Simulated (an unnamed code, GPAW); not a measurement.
# The (100) face of WSi2 (18-atom slab): surface electronic structure

Wanted: the bands by layer, the work function or ionisation potential, and valence spectra of the (100) face of WSi2 (18-atom slab). Spin–orbit coupling is left out of the bands unless a step names it.

Method: DFT, PBE, plane-wave PAW, default files, scalar-relativistic, in the first sound run; inputs show where later runs differ, in the unnamed code and GPAW 26.7.0.

## Step 1: Set-up

The cell holds 18 atoms: 12 Si and 6 W. Cell: a = 3.214 Å, b = 7.830 Å, c = 24.035 Å, α = 90.0°, β = 90.0°, γ = 90.0°. It derives from Si2W. How the cell was made: stoichiometric; both faces alike. Regions: L1, 3 atoms (2 Si and 1 W); L2, 3 atoms (2 Si and 1 W); L3, 3 atoms (1 W and 2 Si); mid, 3 atoms (2 Si and 1 W); rest, 6 atoms (2 W and 4 Si). Vacuum lies along c.

## Step 2: Relaxation

The cut or typed positions aren't at rest, and spectra shift with geometry, so the relaxation comes first. 6 atoms are held to stand for the bulk.

Contents of input.yaml:

```yaml
crystal:
  lattice:
    - [3.2138, 0.0, 0.0]
    - [0.0, 7.8299, 0.0]
    - [0.0, 0.0, 24.0345]
  atoms:
    - { symbol: Si, position: [1.0, 0.6653, 0.667145146] }
    - { symbol: Si, position: [1.0, 0.3347, 0.667145146] }
    - { symbol: W, position: [1.0, 1.0, 0.667145146] }
    - { symbol: Si, position: [0.5, 0.8347, 0.600287087] }
    - { symbol: Si, position: [0.5, 0.1653, 0.600287087] }
    - { symbol: W, position: [0.5, 0.5, 0.600287087] }
    - { symbol: Si, position: [1.0, 0.6653, 0.533429029] }
    - { symbol: Si, position: [1.0, 0.3347, 0.533429029] }
    - { symbol: W, position: [1.0, 1.0, 0.533429029] }
    - { symbol: Si, position: [0.5, 0.8347, 0.466570971] }
    - { symbol: Si, position: [0.5, 0.1653, 0.466570971] }
    - { symbol: W, position: [0.5, 0.5, 0.466570971] }
    - { symbol: W, position: [1.0, 1.0, 0.399712913] }
    - { symbol: Si, position: [1.0, 0.6653, 0.399712913] }
    - { symbol: Si, position: [1.0, 0.3347, 0.399712913] }
    - { symbol: Si, position: [0.5, 0.8347, 0.332854854] }
    - { symbol: Si, position: [0.5, 0.1653, 0.332854854] }
    - { symbol: W, position: [0.5, 0.5, 0.332854854] }
kpoints:
  mp_grid: { grid: [10, 4, 1] }
scf:
  occupations: { method: fermi_dirac, width: 0.05 }
  n_extra_bands: 14
hamiltonian:
  xc: pbe
  pseudopotentials: { kind: paw }
output:
  forces: true
  write_potential: true
  volumetric_format: []
relax:
  f_tol: 0.03
  max_steps: 45
  constraints: [{ sites: [6, 7, 8, 9, 10, 11] }]
```

Command:

```bash
$ dft run input.yaml --threads 8 --pin off --max-ram 24576MiB --backend cpu --events-out ev --progress --plain --runs-dir out
```

Numbers of over 12 decimals in the logs are rounded to 6 here.

Output:

```text
scf.n_extra_bands = 14 over 66 filled bands (N_el = 132.0): the run solves 80 bands
Engine: dft, aarch64-unknown-linux-gnu
Pseudopotentials: kind: paw
Pseudopotential: Si, paw, valence charge 4, recommended cutoff 420 eV (normal), Si.paw
Pseudopotential: W, paw, valence charge 14, recommended cutoff 420 eV (normal), W.paw
Functional definition: PBE
  parameter kappa = 0.804
  parameter beta = 0.066725
  exchange = pbe_x(kappa = kappa, mu = beta*pi^2/3)
  correlation = pbe_c(beta = beta)
Crystal: 18 atoms, lattice volume = 604.798 Å³
Basis set: ecut = 420 eV, 11853 PW (Γ), exchange–correlation on 48×108×324 points (8 copies of the dense FFT grid, shifted against one another)
Bands: 80, of which v1, the nominal top of the filled ones, is band 66 counted from 1 (65 counted from 0)
Symmetry: 8 space group operations
Space group: Pmmn (ITA 59), of the structure as read, at distance tolerance 8.5e-5 Å
k-points: 18 of 40
Non-local potential: Si, projectors of the file, l = 0: 2, l = 1: 2, l = 2: 2
Non-local potential: W, projectors of the file, l = 0: 3, l = 1: 2, l = 2: 2, l = 3: 1
PAW form: soft (Blöchl's): semilocal exchange-correlation on the pseudo side does not see the compensation charge
PAW one-centre angular grid: Si, 110 points (default); XC on 64 Gauss nodes
PAW one-centre angular grid: W, 590 points (default); XC on 64 Gauss nodes
Initial density: superposition of atomic densities (neutral atoms: chi_scale 0, normalization atom), corrected by the library's trained network
Initial wavefunctions: pseudopotential atomic-orbital guess
Functional: x = pbe(κ = 0.804, μ = 0.219515), c = pbe(β = 0.066725)
SCF iter   1: F=—  HF=-69936.012085 eV  |F-HF|=—  |Δ(HF+E_count)|=         —  Δρ=4.72e-3  dr2=4.10e-1  ethr=1.77e-3  ⟨swp⟩=10.3  Hψ=8108  notcnv=0  defer=22
preconditioner: auto → LDOS  [metal: Δε(μ)=0.026 eV  Ē_g=6.267 eV  σ=0.050 eV  W_gap=0.13  n_scr=86 (ndim 8)  ℏωp=13.8 eV  f_vac=0.501  D(μ)=8.82/eV (n_scr^D=36)  β→1.0]
SCF iter   2: F=—  HF=-69935.991632 eV  |F-HF|=—  |Δ(HF+E_count)|=   2.05e-2  Δρ=2.81e-3  dr2=1.38e-1  ethr=3.10e-4  ⟨swp⟩=3.7  Hψ=2703  notcnv=0  defer=64
SCF iter   3: F=—  HF=-69935.972654 eV  |F-HF|=—  |Δ(HF+E_count)|=   1.90e-2  Δρ=8.77e-4  dr2=1.64e-2  ethr=1.05e-4  ⟨swp⟩=3.3  Hψ=2961  notcnv=0  defer=64
SCF iter   4: F=—  HF=-69935.970828 eV  |F-HF|=—  |Δ(HF+E_count)|=   1.83e-3  Δρ=2.58e-4  dr2=1.34e-3  ethr=1.24e-5  ⟨swp⟩=2.6  Hψ=2421  notcnv=0  defer=64
SCF iter   5: F=—  HF=-69935.971011 eV  |F-HF|=—  |Δ(HF+E_count)|=   1.83e-4  Δρ=1.16e-4  dr2=1.49e-4  ethr=1.01e-6  ⟨swp⟩=2.4  Hψ=2234  notcnv=0  defer=64
SCF iter   6: F=—  HF=-69935.971133 eV  |F-HF|=—  |Δ(HF+E_count)|=   1.21e-4  Δρ=4.26e-5  dr2=2.33e-5  ethr=1.13e-7  ⟨swp⟩=3.1  Hψ=2839  notcnv=0  defer=64
SCF iter   7: F=-69935.971157 eV  HF=-69935.971153 eV  |F-HF|=4.19e-6  |Δ(HF+E_count)|=   2.02e-5  Δρ=1.64e-5  dr2=1.71e-6  ethr=1.70e-8  ⟨swp⟩=15.2  Hψ=16252  notcnv=0
SCF 1 converged in 7 iterations: F = -69935.971157 eV  dr2 = 1.71e-6
  greatest PAW one-centre occupation: 1.000 electrons in one spin orbital (limit 2), on the W atom at site 17 (counted from 0), in its partial waves of l = 0
relax step   1: F+E_penalty+E_count = -69935.97115724 eV  Δ(F+E_penalty+E_count) = +0.000e0 eV  max|allowed force component| = 1.661e0 eV/Å  Δτ_max = 0.0000 Å  (7 SCF iters, dr2 threshold 2.25e-5 eV, accepted)
Initial density: handed on by an earlier stage of this run
Initial wavefunctions: those handed on with the density
iter 1 solved again at ethr=8.76e-4 eV; its pass at ethr=3.10e-3 eV (dr2=1.16e0 eV) is discarded
SCF iter   1: F=—  HF=-69936.440074 eV  |F-HF|=—  |Δ(HF+E_count)|=         —  Δρ=8.26e-3  dr2=1.21e0  ethr=8.76e-4  ⟨swp⟩=2.0  Hψ=5816  notcnv=0  defer=61
preconditioner: auto → LDOS  [metal: Δε(μ)=0.037 eV  Ē_g=6.374 eV  σ=0.050 eV  W_gap=0.18  n_scr=86 (ndim 8)  ℏωp=13.8 eV  f_vac=0.507  D(μ)=11.65/eV (n_scr^D=54)  β→1.0]
SCF iter   2: F=—  HF=-69936.318341 eV  |F-HF|=—  |Δ(HF+E_count)|=   1.22e-1  Δρ=4.55e-3  dr2=3.72e-1  ethr=8.76e-4  ⟨swp⟩=3.9  Hψ=3019  notcnv=0  defer=61
SCF iter   3: F=—  HF=-69936.270851 eV  |F-HF|=—  |Δ(HF+E_count)|=   4.75e-2  Δρ=1.20e-3  dr2=2.17e-2  ethr=2.82e-4  ⟨swp⟩=3.1  Hψ=2790  notcnv=0  defer=68
SCF iter   4: F=—  HF=-69936.267999 eV  |F-HF|=—  |Δ(HF+E_count)|=   2.85e-3  Δρ=4.14e-4  dr2=1.11e-3  ethr=1.65e-5  ⟨swp⟩=3.2  Hψ=3053  notcnv=0  defer=68
SCF iter   5: F=—  HF=-69936.268796 eV  |F-HF|=—  |Δ(HF+E_count)|=   7.97e-4  Δρ=2.13e-4  dr2=3.12e-4  ethr=8.42e-7  ⟨swp⟩=2.2  Hψ=2358  notcnv=0  defer=68
SCF iter   6: F=—  HF=-69936.269045 eV  |F-HF|=—  |Δ(HF+E_count)|=   2.49e-4  Δρ=9.83e-5  dr2=6.16e-5  ethr=2.37e-7  ⟨swp⟩=2.5  Hψ=2448  notcnv=0  defer=68
SCF iter   7: F=-69936.269121 eV  HF=-69936.269124 eV  |F-HF|=2.78e-6  |Δ(HF+E_count)|=   7.88e-5  Δρ=3.66e-5  dr2=1.61e-5  ethr=4.66e-8  ⟨swp⟩=15.8  Hψ=16657  notcnv=0
SCF 2 converged in 7 iterations: F = -69936.269121 eV  dr2 = 1.61e-5
  greatest PAW one-centre occupation: 1.000 electrons in one spin orbital (limit 2), on the W atom at site 11 (counted from 0), in its partial waves of l = 0
relax step   2: F+E_penalty+E_count = -69936.26912098 eV  Δ(F+E_penalty+E_count) = -2.980e-1 eV  max|allowed force component| = 1.043e0 eV/Å  Δτ_max = 0.1961 Å  (7 SCF iters, dr2 threshold 1.00e-4 eV, accepted)
SCF iter   1: F=—  HF=-69936.399905 eV  |F-HF|=—  |Δ(HF+E_count)|=         —  Δρ=3.69e-3  dr2=2.74e-1  ethr=1.84e-3  ⟨swp⟩=4.2  Hψ=2861  notcnv=0  defer=68
preconditioner: auto → LDOS  [metal: Δε(μ)=0.023 eV  Ē_g=6.286 eV  σ=0.050 eV  W_gap=0.11  n_scr=86 (ndim 8)  ℏωp=13.8 eV  f_vac=0.501  D(μ)=10.25/eV (n_scr^D=44)  β→1.0]
SCF iter   2: F=—  HF=-69936.388465 eV  |F-HF|=—  |Δ(HF+E_count)|=   1.14e-2  Δρ=2.17e-3  dr2=9.90e-2  ethr=2.07e-4  ⟨swp⟩=3.2  Hψ=3244  notcnv=0  defer=66
SCF iter   3: F=—  HF=-69936.368970 eV  |F-HF|=—  |Δ(HF+E_count)|=   1.95e-2  Δρ=7.35e-4  dr2=1.35e-2  ethr=7.50e-5  ⟨swp⟩=2.3  Hψ=2487  notcnv=0  defer=66
SCF iter   4: F=—  HF=-69936.367699 eV  |F-HF|=—  |Δ(HF+E_count)|=   1.27e-3  Δρ=2.44e-4  dr2=1.60e-3  ethr=1.02e-5  ⟨swp⟩=2.2  Hψ=2190  notcnv=0  defer=66
SCF iter   5: F=—  HF=-69936.367678 eV  |F-HF|=—  |Δ(HF+E_count)|=   2.10e-5  Δρ=9.93e-5  dr2=9.52e-5  ethr=1.21e-6  ⟨swp⟩=2.0  Hψ=2025  notcnv=0  defer=66
SCF iter   6: F=-69936.367733 eV  HF=-69936.367712 eV  |F-HF|=2.16e-5  |Δ(HF+E_count)|=   3.36e-5  Δρ=4.80e-5  dr2=9.24e-6  ethr=5.15e-8  ⟨swp⟩=15.6  Hψ=17116  notcnv=0
SCF 3 converged in 6 iterations: F = -69936.367733 eV  dr2 = 9.24e-6
relax step   3: F+E_penalty+E_count = -69936.36773321 eV  Δ(F+E_penalty+E_count) = -9.861e-2 eV  max|allowed force component| = 1.631e-1 eV/Å  Δτ_max = 0.0814 Å  (6 SCF iters, dr2 threshold 6.79e-5 eV, accepted)
[...]
relax step   4: F+E_penalty+E_count = -69936.37361007 eV  Δ(F+E_penalty+E_count) = -5.877e-3 eV  max|allowed force component| = 5.761e-2 eV/Å  Δτ_max = 0.0095 Å  (5 SCF iters, dr2 threshold 1.66e-6 eV, accepted)
SCF iter   1: F=—  HF=-69936.375958 eV  |F-HF|=—  |Δ(HF+E_count)|=         —  Δρ=6.53e-4  dr2=1.21e-2  ethr=2.38e-5  ⟨swp⟩=2.3  Hψ=2757  notcnv=0  defer=66
preconditioner: auto → LDOS  [metal: Δε(μ)=0.052 eV  Ē_g=6.314 eV  σ=0.050 eV  W_gap=0.25  n_scr=86 (ndim 8)  ℏωp=13.8 eV  f_vac=0.503  D(μ)=10.84/eV (n_scr^D=52)  β→1.0]
SCF iter   2: F=—  HF=-69936.375095 eV  |F-HF|=—  |Δ(HF+E_count)|=   8.63e-4  Δρ=4.06e-4  dr2=3.13e-3  ethr=9.14e-6  ⟨swp⟩=2.3  Hψ=2408  notcnv=0  defer=66
SCF iter   3: F=—  HF=-69936.374715 eV  |F-HF|=—  |Δ(HF+E_count)|=   3.80e-4  Δρ=8.15e-5  dr2=1.72e-4  ethr=2.37e-6  ⟨swp⟩=2.6  Hψ=2402  notcnv=0  defer=66
SCF iter   4: F=—  HF=-69936.374718 eV  |F-HF|=—  |Δ(HF+E_count)|=   3.64e-6  Δρ=2.46e-5  dr2=1.08e-5  ethr=1.30e-7  ⟨swp⟩=2.1  Hψ=2038  notcnv=0  defer=66
SCF iter   5: F=—  HF=-69936.375089 eV  |F-HF|=—  |Δ(HF+E_count)|=   3.70e-4  Δρ=1.03e-5  dr2=4.82e-7  ethr=8.20e-9  ⟨swp⟩=2.3  Hψ=2357  notcnv=0  defer=66
SCF iter   6: F=—  HF=-69936.375090 eV  |F-HF|=—  |Δ(HF+E_count)|=   1.28e-6  Δρ=4.58e-6  dr2=1.19e-7  ethr=7.58e-11  ⟨swp⟩=13.5  Hψ=13359  notcnv=0
SCF iter   7: F=-69936.375091 eV  HF=-69936.375090 eV  |F-HF|=7.70e-8  |Δ(HF+E_count)|=   2.69e-7  Δρ=1.84e-6  dr2=1.92e-8  ethr=7.58e-11  ⟨swp⟩=12.3  Hψ=11956  notcnv=0
SCF 5 converged in 7 iterations: F = -69936.375091 eV  dr2 = 1.92e-8
relax step   5: F+E_penalty+E_count = -69936.37509051 eV  Δ(F+E_penalty+E_count) = -1.480e-3 eV  max|allowed force component| = 1.429e-2 eV/Å  Δτ_max = 0.0111 Å  (7 SCF iters, accepted)
NSCF: frozen V_eff on 18 k-points
the band table was solved once a step of the walk had ended and its energy, with any forces and stress, was formed, with the checks that follow a solve (8632 applications of the Hamiltonian). They found nothing against the state; the energy, forces and stress were not computed again (output.eigenvalues in the input reference)
WARN: The output density's exchange-correlation potential varies sharply where the density is thin. Do not read a vacuum level from v_tot or v_xc, or from such a field of the output density. On a cell that repeats whose density bears no net charge and no dipole along the vacuum's axis use v_es (v_loc + v_h of the components); under efield.dipole_correction with no amplitude use v_es + v_field, which holds any externa [...]
SCF converged after 7 iterations
Free energy (F): -69936.375091 eV
Harris-Foulkes:  -69936.375090 eV  (|F-HF|=7.70e-8)
Internal energy: -69936.290319 eV  (E = F + TS)
E sigma→0 (E₀):  -69936.332705 eV
Entropy (-TS):   -0.084772 eV (-4.710 meV/atom)
Fermi energy:    3.665340 eV
--- Per-component energies (eV) ---
  E_band       = -2127.355538
  E_kinetic    = 3217.767273
  E_local      = -97265.646028  (includes V_loc(G=0)·N_el)
  E_nonlocal   = 309.132286
  E_hartree    = 47201.750127
  E_xc         = -2276.360215
  E_vxc        = -2010.695347  (∫ρ·V_xc dr)
  E_paw        = -57528.298900  (= ΣΔE_a)
  E_vpaw       = -781.409849  (= ΣTr[D̂ρ^β])
  E_aug_tail   = -0.000332  (compensation charges beyond the density's cutoff)
  E_ewald      = 36405.365469
  E_smearing   = -0.084772  (= −TS)
  E_closure    = -0.000000  (closes the sum)
  Σ components = -69936.375091   (vs F -69936.375091, Δ=0.00e0)
--- Forces (eV/Å), atoms counted from 1 ---
  atom   1  Si    -0.00000000    -0.01429140    -0.01273922
  atom   2  Si    -0.00000000     0.01429140    -0.01273922
  atom   3  W      0.00000000     0.00000000    -0.00072045
  atom   4  Si     0.00000000    -0.00275851     0.00453192
  atom   5  Si     0.00000000     0.00275851     0.00453192
  atom   6  W      0.00000000     0.00000000     0.01240936
  atom   7  Si     0.00000000     0.23897382     0.14513901
  atom   8  Si    -0.00000000    -0.23897382     0.14513901
  atom   9  W      0.00000000    -0.00000000    -0.13695268
  atom  10  Si    -0.00000000    -0.23897382    -0.14513901
  atom  11  Si     0.00000000     0.23897382    -0.14513901
  atom  12  W      0.00000000     0.00000000     0.13695268
  atom  13  W      0.00000000    -0.00000000    -0.01240936
  atom  14  Si     0.00000000     0.00275851    -0.00453192
  atom  15  Si     0.00000000    -0.00275851    -0.00453192
  atom  16  Si    -0.00000000     0.01429140     0.01273922
  atom  17  Si    -0.00000000    -0.01429140     0.01273922
  atom  18  W      0.00000000     0.00000000     0.00072045
  max |Σ_I F_I| component: 5.72e-17 eV/Å
--- Band table (eV; the first three rows and the last of 18) ---
  k-point 0: bands = [... 62 lower, 3.2307, 3.7124, 3.9253, 4.0122, 4.0139, 4.1215, 4.6083, 4.6552, ... 10 higher]
  k-point 1: bands = [... 62 lower, 3.3374, 3.3425, 3.7506, 3.9311, 4.3706, 4.5447, 4.6214, 4.6985, ... 10 higher]
  k-point 2: bands = [... 62 lower, 3.3479, 3.3479, 3.7311, 3.7311, 4.5639, 4.5639, 4.7226, 4.7226, ... 10 higher]
  k-point 17: bands = [... 62 lower, 3.1794, 3.1794, 3.9264, 3.9264, 3.9950, 3.9950, 4.1776, 4.1776, ... 10 higher]
--- Relaxed structure (5 steps of the walk, 5 accepted, 0 SCFs on fresh bases) ---
  F+E_penalty+E_count = -69936.37509051 eV   max|allowed force component| = 1.429e-2 eV/Å
  atoms:
    - { symbol: Si, position: [1.0, 0.673291, 0.667551] }
    - { symbol: Si, position: [1.0, 0.326709, 0.667551] }
    - { symbol: W, position: [1.0, 1.0, 0.662283] }
    - { symbol: Si, position: [0.5, 0.830893, 0.602462] }
    - { symbol: Si, position: [0.5, 0.169107, 0.602462] }
    - { symbol: W, position: [0.5, 0.5, 0.599855] }
    - { symbol: Si, position: [1.0, 0.6653, 0.533429029] }
    - { symbol: Si, position: [1.0, 0.3347, 0.533429029] }
    - { symbol: W, position: [1.0, 1.0, 0.533429029] }
    - { symbol: Si, position: [0.5, 0.8347, 0.466571] }
    - { symbol: Si, position: [0.5, 0.1653, 0.466571] }
    - { symbol: W, position: [0.5, 0.5, 0.466571] }
    - { symbol: W, position: [1.0, 1.0, 0.400145] }
    - { symbol: Si, position: [1.0, 0.669107, 0.397538] }
    - { symbol: Si, position: [1.0, 0.330893, 0.397538] }
    - { symbol: Si, position: [0.5, 0.826709, 0.332449] }
    - { symbol: Si, position: [0.5, 0.173291, 0.332449] }
    - { symbol: W, position: [0.5, 0.5, 0.337717] }
```

Run time: 34 s. Hardware: 8 threads of Arm Neoverse V2, shared host; peak memory 2.6 GiB.

Step by step:

| step | energy less that of the first step (eV) | largest force component (eV/Å) |
| --- | --- | --- |
| 1 | 0.0000 | 1.6609 |
| 2 | -0.2980 | 1.0426 |
| 3 | -0.3966 | 0.1631 |
| 4 | -0.4025 | 0.0576 |
| 5 | -0.4039 | 0.0143 |

The run keeps the 8 symmetry operations that it works with, so distortions that break them were not tested.

The atoms that moved most (Å):

```csv
atom,dx,dy,dz,length
W3,0.000,0.000,-0.117,0.117
W18,0.000,0.000,0.117,0.117
Si2,0.000,-0.063,0.010,0.063
Si1,0.000,0.063,0.010,0.063
Si17,0.000,0.063,-0.010,0.063
Si16,0.000,-0.063,-0.010,0.063
Si5,0.000,0.030,0.052,0.060
Si15,0.000,-0.030,-0.052,0.060
```

This step gave:

* free energy: -69936.3751 eV
* energy at zero smearing: -69936.3327 eV
* smearing term TS: 0.08477 eV
* Fermi energy: 3.665 eV
* symmetry operations: 8
* work function, upper face: 4.913 eV
* work function, lower face: 4.913 eV

The relaxation ends 22 meV an atom lower, with a largest force component of 0.014 eV/Å on the free atoms.

[end of part 1 of 4]

[Logs are printed without paths, hosts, clocks, repeated set-up lines and the standing remarks that a program may print on its own settings, such as how far it seeks lower states.]

[Hosts, paths, dates, database ids (printed as entryN), source tags and the programs' standing remarks are cut or masked in the printed files.]

[Maps of the electrostatic potential energy from the unnamed code leave out the sawtooth potential of an applied field or a dipole correction, so their vacuum need not be flat; work functions include it.]
